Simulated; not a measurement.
# Polymorphs of HfO2 told apart by optics

Method, alike for all: unnamed code, LDA, independent particles, without spin-orbit coupling, line width 0.1 eV (Gaussian).

Structure 1:

Symmetry: Pca2_1, No. 29, orthorhombic system. The conventional cell has a = 5.219 Å, b = 5.005 Å, c = 5.033 Å, α = 90.00°, β = 90.00°, γ = 90.00°. Around Hf on site a lie 7 O at 2.02 to 2.23 Å. Around O on site a lie 3 Hf at 2.02 to 2.13 Å. O on site a is surrounded by 4 Hf at 2.11 to 2.23 Å.

Structure 2:

The structure is cubic, space group Fm-3m (No. 225). Conventional cell: a = 5.115 Å, b = 5.115 Å, c = 5.115 Å, α = 90.00°, β = 90.00°, γ = 90.00°. Hf on site a is surrounded by 8 O at 2.21 Å. O on site c has 4 Hf at 2.21 Å as nearest neighbours.

Structure 3:

Symmetry: P2_1/c, No. 14, monoclinic system. Conventional cell: a = 5.118 Å, b = 5.186 Å, c = 5.284 Å, α = 90.00°, β = 99.35°, γ = 90.00°. Around Hf on site e lie 7 O at 2.03 to 2.25 Å. Around O on site e lie 3 Hf at 2.03 to 2.12 Å. O on site e has 4 Hf at 2.14 to 2.25 Å as nearest neighbours.

Spectrum A:

E (eV), Im ε and a bar:
```
     0.00       0.00 
     0.50       0.00 
     1.00       0.00 
     1.50       0.00 
     2.00       0.00 
     2.50       0.00 
     3.00       0.00 
     3.50       0.00 
     4.00       0.01 
     4.50       2.54 ######
     5.00       5.11 #############
     5.50       3.57 #########
     6.00       4.21 ###########
     6.50       5.62 ##############
     7.00       6.40 ################
     7.50       8.71 ######################
     8.00       8.97 #######################
     8.50      10.78 ############################
     9.00      11.71 ##############################
     9.50       6.22 ################
    10.00       4.24 ###########
    10.50       3.80 ##########
    11.00       3.41 #########
    11.50       4.12 ###########
    12.00       2.31 ######
```

Spectrum B:

```csv
E (eV),Im ε
0.00,0.00
0.25,0.00
0.50,0.00
0.75,0.00
1.00,0.00
1.25,0.00
1.50,0.00
1.75,0.00
2.00,0.00
2.25,0.00
2.50,0.00
2.75,0.00
3.00,0.00
3.25,0.00
3.50,0.00
3.75,0.00
4.00,0.00
4.25,0.01
4.50,0.20
4.75,1.00
5.00,1.75
5.25,4.16
5.50,5.64
5.75,7.20
6.00,5.61
6.25,5.59
6.50,5.46
6.75,6.34
7.00,7.07
7.25,7.24
7.50,6.30
7.75,6.24
8.00,6.20
8.25,6.03
8.50,5.77
8.75,6.31
9.00,6.78
9.25,6.03
9.50,6.34
9.75,6.87
10.00,6.55
10.25,6.42
10.50,6.24
10.75,5.26
11.00,4.67
11.25,4.23
11.50,3.70
11.75,3.40
12.00,2.87
```

Spectrum C:

```csv
E (eV),Im ε
0.00,0.00
0.25,0.00
0.50,0.00
0.75,0.00
1.00,0.00
1.25,0.00
1.50,0.00
1.75,0.00
2.00,0.00
2.25,0.00
2.50,0.00
2.75,0.00
3.00,0.00
3.25,0.00
3.50,0.00
3.75,0.00
4.00,0.00
4.25,0.00
4.50,0.01
4.75,0.26
5.00,1.64
5.25,3.24
5.50,4.75
5.75,4.28
6.00,4.35
6.25,5.33
6.50,6.56
6.75,5.77
7.00,5.43
7.25,6.42
7.50,6.85
7.75,6.77
8.00,5.39
8.25,6.16
8.50,5.81
8.75,7.12
9.00,7.41
9.25,8.74
9.50,8.31
9.75,7.13
10.00,7.22
10.25,6.92
10.50,6.65
10.75,6.09
11.00,5.25
11.25,4.42
11.50,3.84
11.75,3.79
12.00,3.36
```

**Question.** Match each spectrum to its structure.

**Answer.** C is structure 1 (Pca2_1, 11.0 Å³ an atom): least direct gap 4.50 eV, ε∞ = 5.32 along the first axis, strongest peak along the first axis at 9.25 eV. A is structure 2 (Fm-3m, 11.2 Å³ an atom): least direct gap 3.50 eV, ε∞ = 5.69 along the first axis, strongest peak along the first axis at 8.98 eV. B is structure 3 (P2_1/c, 11.5 Å³ an atom): least direct gap 4.06 eV, ε∞ = 5.33 along the first axis, strongest peak along the first axis at 7.19 eV.

Wall times in the study that this comes from, which may hold more runs than are used here (HfO2, cutoff 420 eV), on shared hosts:

| run | level | atoms | k-mesh | dense mesh | hardware | wall time |
| --- | --- | --- | --- | --- | --- | --- |
| SCF and bands | PBE | 12 | 5×5×5 | – | 4 threads of Intel Xeon Platinum 8375C at 2.90GHz (Ice Lake) | 14 s |
| SCF and optical response | LDA | 12 | 5×5×5 | 4×4×4 | 4 threads of Intel Xeon Platinum 8375C at 2.90GHz (Ice Lake) | 96 s |
| SCF and bands | PBE | 3 | 8×8×8 | – | 4 threads of Arm Neoverse V1 | 0.88 s |
| SCF and optical response | LDA | 3 | 8×8×8 | 10×10×10 | 4 threads of Arm Neoverse V1 | 9.6 s |
| SCF and bands | PBE | 12 | 4×4×4 | – | 8 threads of Arm Neoverse V1 | 7.8 s |
| SCF and optical response | LDA | 12 | 4×4×4 | 4×4×4 | 8 threads of Arm Neoverse V1 | 78 s |

[Logs are printed without paths, hosts, clocks, repeated set-up lines and the standing remarks that a program may print on its own settings, such as how far it seeks lower states.]
